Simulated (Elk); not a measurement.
## NaI (Fm-3m): optical spectra by all-electron TDDFT kernels and BSE

Can a cheap TDDFT kernel stand in for the Bethe-Salpeter equation in NaI (Fm-3m)?

Main program and level: Elk 11.2.3 (patched build); PBE with a scissors shift, linear response and BSE, all-electron APW+lo.

This is a report of a sequence of runs, with most program output left out.

## Step 1: Set-up

It takes space group Fm-3m (No. 225, cubic). Conventional cell: a = 6.473 Å, b = 6.473 Å, c = 6.473 Å, α = 90.00°, β = 90.00°, γ = 90.00°. Nearest to Na lie 6 I at 3.24 Å. Nearest to I lie 6 Na at 3.24 Å. Farther neighbours and most contacts between anions are not listed.

The cell and positions come from the Crystallography Open Database and are kept as given unless a step says otherwise. Spin-orbit coupling is left out unless a step names it.

## Step 2: Ground state

elk.in

```
tasks
  0

xctype
  20

rgkmax
  8.5

gmaxvr
  18.0

lmaxapw
  10

lmaxo
  8

nxlo
  2

lorbcnd
  .true.

autolinengy
  .true.

tshift
  .false.

ngridk
  6 6 6

swidth
  0.0005

maxscl
  80

sppath
  './'

avec
  0.0000000000 6.1159096297 6.1159096297
  6.1159096297 -0.0000000000 6.1159096297
  6.1159096297 6.1159096297 -0.0000000000

atoms
  2
  'Na.in'
  1
  0.0000000000 0.0000000000 0.0000000000
  'I.in'
  1
  0.5000000000 0.5000000000 0.5000000000
```

Run with:

```
OMP_NUM_THREADS=4 elk > log
```

Wall time 14 s (4 threads of Arm Neoverse V1, shared host); peak memory 0.21 GiB; 38 s of CPU time.

Gap 3.64 eV, least direct gap 3.64 eV on this mesh.

## Step 3: TB09 potential

The TB09 potential is fitted to give wider gaps than a GGA at the cost of a density functional; the difference of the two least direct gaps sets the scissors shift.

Edit elk.in of step 2 so:

```diff
@@ -4,3 +4,3 @@
 xctype
-  20
+  100 208 12
 
@@ -18,9 +18,3 @@
 
-nxlo
-  2
-
 lorbcnd
-  .true.
-
-autolinengy
   .true.
@@ -37,3 +31,12 @@
 maxscl
-  80
+  35
+
+mixtype
+  3
+
+epspot
+  1.e-5
+
+epsengy
+  1.0
```

Run with:

```
OMP_NUM_THREADS=4 elk > log
```

The job ended after 58 s (4 threads; peak memory 0.24 GiB).

Gap 5.53 eV, least direct gap 5.53 eV on this mesh. The potential's own target was not met, but the gap had settled. The shift taken is 1.887 eV.

## Step 4: Shifted mesh for spectra

Spectra converge faster on a mesh shifted off the symmetry points, so the states are solved again there.

Edit elk.in of step 3 so:

```diff
@@ -4,3 +4,3 @@
 xctype
-  100 208 12
+  20
 
@@ -18,3 +18,9 @@
 
+nxlo
+  2
+
 lorbcnd
+  .true.
+
+autolinengy
   .true.
@@ -25,3 +31,3 @@
 ngridk
-  6 6 6
+  4 4 4
 
@@ -31,12 +37,9 @@
 maxscl
-  35
+  80
 
-mixtype
-  3
+vkloff
+  0.05 0.15 0.25
 
-epspot
-  1.e-5
-
-epsengy
-  1.0
+nempty
+  10
```

Run with:

```
OMP_NUM_THREADS=4 elk > log
```

Elapsed: 35 s, on 4 threads; peak memory 0.23 GiB; 2 min of CPU time.

Gap 3.77 eV, least direct gap 3.77 eV on this mesh.

## Step 5: Independent particles

The simplest spectrum: a sum over transitions, no local fields.

Edit elk.in of step 4 so:

```diff
@@ -1,3 +1,4 @@
 tasks
-  0
+  120
+  121
 
@@ -33,8 +34,2 @@
 
-swidth
-  0.0005
-
-maxscl
-  80
-
 vkloff
@@ -44,2 +39,20 @@
   10
+
+swidth
+  0.00551
+
+scissor
+  0.06934
+
+gmaxrf
+  2.5
+
+wplot
+  290 100 0
+  0.0 0.5338
+
+optcomp
+  1 1
+  2 2
+  3 3
```

Run with:

```
OMP_NUM_THREADS=4 elk > log
```

Wall time 2.2 s (4 threads); peak memory 0.16 GiB; 6.8 s of CPU time.

ε(0) = 3.20, tallest peak 7.86 at 8.01 eV.

## Step 6: RPA with local fields

Local fields come in through the Hartree kernel.

Edit elk.in of step 5 so:

```diff
@@ -1,4 +1,3 @@
 tasks
-  120
-  121
+  320
 
@@ -47,3 +46,3 @@
 gmaxrf
-  2.5
+  1.5
 
@@ -57,2 +56,5 @@
   3 3
+
+fxctype
+  1
```

Run with:

```
OMP_NUM_THREADS=4 elk > log
```

Elapsed: 7.4 s, on 4 threads; peak memory 0.17 GiB.

ε(0) = 2.72, tallest peak 5.31 at 8.06 eV.

## Step 7: Bootstrap kernel

The bootstrap kernel is long-ranged and tied to the screening, and can bind an exciton.

Edit elk.in of step 6 so:

```diff
@@ -58,3 +58,3 @@
 fxctype
-  1
+  210
```

Run with:

```
OMP_NUM_THREADS=4 elk > log
```

Elapsed: 7.5 s, on 4 threads; peak memory 0.17 GiB; 27 s of CPU time.

ε(0) = 3.15, tallest peak 9.43 at 7.01 eV.

## Step 8: Adiabatic LDA kernel

A local kernel lacks the 1/q² term that binds excitons in a solid.

Edit elk.in of step 7 so:

```diff
@@ -58,3 +58,3 @@
 fxctype
-  210
+  3
```

Run with:

```
OMP_NUM_THREADS=4 elk > log
```

The job ended after 9.8 s (4 threads; peak memory 0.17 GiB).

ε(0) = 2.85, tallest peak 5.80 at 8.01 eV.

## Step 9: Inverse dielectric matrix

The static inverse dielectric matrix screens the electron-hole attraction in the next steps.

Edit elk.in of step 8 so:

```diff
@@ -1,3 +1,3 @@
 tasks
-  320
+  180
 
@@ -46,3 +46,3 @@
 gmaxrf
-  1.5
+  2.5
 
@@ -56,5 +56,2 @@
   3 3
-
-fxctype
-  3
```

Run with:

```
OMP_NUM_THREADS=4 elk > log
```

Run time: 99 s. Hardware: 4 threads; peak memory 0.17 GiB.

## Step 10: BSE

Light makes an electron and a hole together. The Bethe-Salpeter equation adds their screened attraction and their exchange, in a window of bands around the gap.

Edit elk.in of step 9 so:

```diff
@@ -1,3 +1,5 @@
 tasks
-  180
+  185
+  186
+  187
 
@@ -57,2 +59,8 @@
 
+nvbse
+  3
+
+ncbse
+  3
+
 sppath
```

Run with:

```
OMP_NUM_THREADS=4 elk > log
```

Elapsed: 51 s, on 4 threads; peak memory 0.18 GiB.

ε(0) = 3.19, tallest peak 11.8 at 5.71 eV; lowest state 4.766 eV.

The ε₂, BSE has structure finer than the step of the table below, so its rows give means over 0.5 eV, whole bins alone (the curve runs from 0 to 14.5 eV). Peaks (eV: height): 4.81: 5.67, 5.71: 11.8, 7.11: 7.36.

Broadening 0.15 eV; scissors 1.89 eV from TB09; shifted mesh; transition window only; mean of xx, yy and zz. Limits: finite bands, cutoff and mesh; exciton not shown settled in the k mesh. ε₂, BSE against photon energy; means over each step:

photon energy (eV), ε₂, BSE and a bar:
```
      0.5        0.0 
      1.0        0.0 
      1.5        0.0 
      2.0        0.0 
      2.5        0.1 
      3.0        0.1 
      3.5        0.2 #
      4.0        0.4 ##
      4.5        2.0 #########
      5.0        3.2 ###############
      5.5        5.4 #########################
      6.0        6.5 ##############################
      6.5        3.5 ################
      7.0        6.0 ###########################
      7.5        4.5 #####################
      8.0        3.2 ###############
      8.5        2.9 #############
      9.0        3.0 ##############
      9.5        1.8 ########
     10.0        0.9 ####
     10.5        0.4 ##
     11.0        0.2 #
     11.5        0.1 
     12.0        0.1 
     12.5        0.0 
     13.0        0.0 
     13.5        0.0 
     14.0        0.0
```

## Step 11: BSE, triplet (no exchange term)

Edit elk.in of step 10 so:

```diff
@@ -65,2 +65,5 @@
 
+hxbse
+  .false.
+
 sppath
```

Run with:

```
OMP_NUM_THREADS=4 elk > log
```

Wall time 42 s (4 threads); peak memory 0.17 GiB; 2.8 min of CPU time.

The lowest triplet lies at 4.725 eV; without spin-orbit coupling triplets are dark, so no spectrum is read.

## Step 12: BSE, no direct term

Edit elk.in of step 11 so:

```diff
@@ -65,3 +65,3 @@
 
-hxbse
+hdbse
   .false.
```

Run with:

```
OMP_NUM_THREADS=4 elk > log
```

Elapsed: 12 s, on 4 threads; peak memory 0.18 GiB; 60 s of CPU time.

ε(0) = 2.61, tallest peak 7.14 at 10.97 eV; lowest state 5.662 eV.

## Step 13: BSE, fewer transitions

Edit elk.in of step 12 so:

```diff
@@ -60,9 +60,6 @@
 nvbse
-  3
+  2
 
 ncbse
-  3
-
-hdbse
-  .false.
+  2
```

Run with:

```
OMP_NUM_THREADS=4 elk > log
```

The job ended after 34 s (4 threads; peak memory 0.18 GiB; 2.5 min of CPU time).

ε(0) = 2.69, tallest peak 12.4 at 5.81 eV; lowest state 4.794 eV.

## Step 14: BSE, beyond Tamm-Dancoff

Edit elk.in of step 13 so:

```diff
@@ -60,6 +60,9 @@
 nvbse
-  2
+  3
 
 ncbse
-  2
+  3
+
+bsefull
+  .true.
```

Run with:

```
OMP_NUM_THREADS=4 elk > log
```

Wall time 88 s (4 threads); peak memory 0.2 GiB.

ε(0) = 3.19, tallest peak 11.8 at 5.71 eV; lowest state 4.766 eV.

## Step 15: BSE, a keyword of another program

Edit elk.in of step 14 so:

```diff
@@ -65,4 +65,4 @@
 
-bsefull
-  .true.
+nbandso
+  4
```

Run with:

```
OMP_NUM_THREADS=4 elk > log
```

Run time: 0.01 s. Hardware: 4 threads; peak memory 0.05 GiB.

The run stopped with an error after 0.01 s.

The program's words: Error(readinput): invalid block name : nbandso

The fault put into this input: a keyword that this program doesn't know.

## Step 16: The spectra together

All on the shifted 4×4×4 mesh, broadened by 0.15 eV. Times are wall times on 4 threads of Arm Neoverse V1, shared host, good to a factor of about two. BSE times leave out the screening step.

```
                          level  ε(0)  tallest peak (eV)  height  lowest state (eV)  binding (eV)   time
          independent particles  3.20               8.01    7.86                  -             -  2.2 s
          RPA with local fields  2.72               8.06    5.31                  -             -  7.4 s
               bootstrap kernel  3.15               7.01    9.43                  -             -  7.5 s
           adiabatic LDA kernel  2.85               8.01    5.80                  -             -  9.8 s
                            BSE  3.19               5.71    11.8              4.766         0.889   51 s
BSE, triplet (no exchange term)     -                  -       -              4.725         0.930   42 s
            BSE, no direct term  2.61              10.97    7.14              5.662        -0.007   12 s
         BSE, fewer transitions  2.69               5.81    12.4              4.794         0.861   34 s
       BSE, beyond Tamm-Dancoff  3.19               5.71    11.8              4.766         0.889   88 s
```

## Step 17: Results

* PBE gap: 3.64 eV
* TB09 gap: 5.53 eV (loop not fully converged; the shift rests on it)
* lowest exciton, BSE: 4.77 eV (not settled in the k mesh)
* kernel nearest to BSE: bootstrap kernel

**Reading.** Judged by the weight under ε₂ up to 1 eV above the direct gap, bootstrap kernel comes nearest to BSE (31 % of it); the others hold 13 % (independent particles), 13 % (adiabatic LDA kernel) and 11 % (RPA with local fields). BSE puts the lowest exciton at 4.77 eV, 0.89 eV under the least direct gap on this mesh; one mesh cell's Coulomb term is 0.92 eV, so the binding is not shown settled. Local fields lower ε(0) from 3.20 to 2.72. BSE gives 3.19 from its narrow window of bands, against 2.61 without the direct term. No kernel puts its tallest peak under the direct gap; smaller peaks under it are not judged by this test. The variant «triplet (no exchange term)» moves the lowest state by −0.041 eV. The variant «no direct term» moves the lowest state by +0.897 eV. The variant «fewer transitions» moves the lowest state by +0.029 eV. The variant «beyond Tamm-Dancoff» moves the lowest state by under 1 meV. The mesh is coarse, so peak shapes are jagged and only trends between levels carry over. The shifted mesh breaks the symmetry, so axes that should agree can differ.

[Paths, hosts, dates, memory and timing lines, banners, echoed tables and standing remarks are left out of the program output.]

[Logs are printed without paths, hosts, clocks, repeated set-up lines and the standing remarks that a program may print on its own settings, such as how far it seeks lower states.]

[Runs of the session that timed out or met a known fault of the program may be left out.]

[Hosts, paths, dates, database ids (printed as entryN), source tags and the programs' standing remarks are cut or masked in the printed files.]
